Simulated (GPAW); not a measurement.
# Calculated records

How the form of the self-energy moves the gap of BN (Fmm2). Symmetry: Fmm2, No. 42, orthorhombic system. Conventional cell: a = 2.503 Å, b = 6.991 Å, c = 4.332 Å, α = 90.00°, β = 90.00°, γ = 90.00°. Nearest to B lie 3 N at 1.44 Å. Nearest to N lie 3 B at 1.44 Å. Farther neighbours and most contacts between anions are not listed. The calculation used DFT, LDA, plane waves, PAW (and 1 further level or step) in GPAW 26.7.0, with cutoff 600 eV, GPAW PAW setups 1.2.1 data release, 6×6×6 k-mesh, nbands 40 in one of its runs. The G0W0, Godby-Needs plasmon pole is 5.183 eV and the G0W0, full frequency, Hilbert transform is 5.194 eV. The G0W0, multipole is 5.182 eV and the known limits are not at the basis limit; coarse k mesh. It took 4 runs, 3.6 min in all on 4 MPI ranks of Arm Neoverse V2, shared host (the runs of this entry). G0W0, full frequency, Hilbert transform: +0.011 eV against G0W0, Godby-Needs plasmon pole. G0W0, multipole: −0.002 eV against G0W0, Godby-Needs plasmon pole. The cell and positions are those that the Materials Project relaxed with its own functionals (PBE, PBE+U or r2SCAN), kept fixed. This is not the form that BN usually takes at ambient conditions. Bands and cutoff are finite, so the gap is not at the basis limit. The miss can reach some tenths of an eV and take either sign; the mesh is an error of its own. The 6×6×6 mesh is coarse for this cell, which bears on the long-range parts of exchange and screening.

[Runs of the session that timed out or met a known fault of the program may be left out.]

[Hosts, paths, dates, database ids (printed as entryN), source tags and the programs' standing remarks are cut or masked in the printed files.]
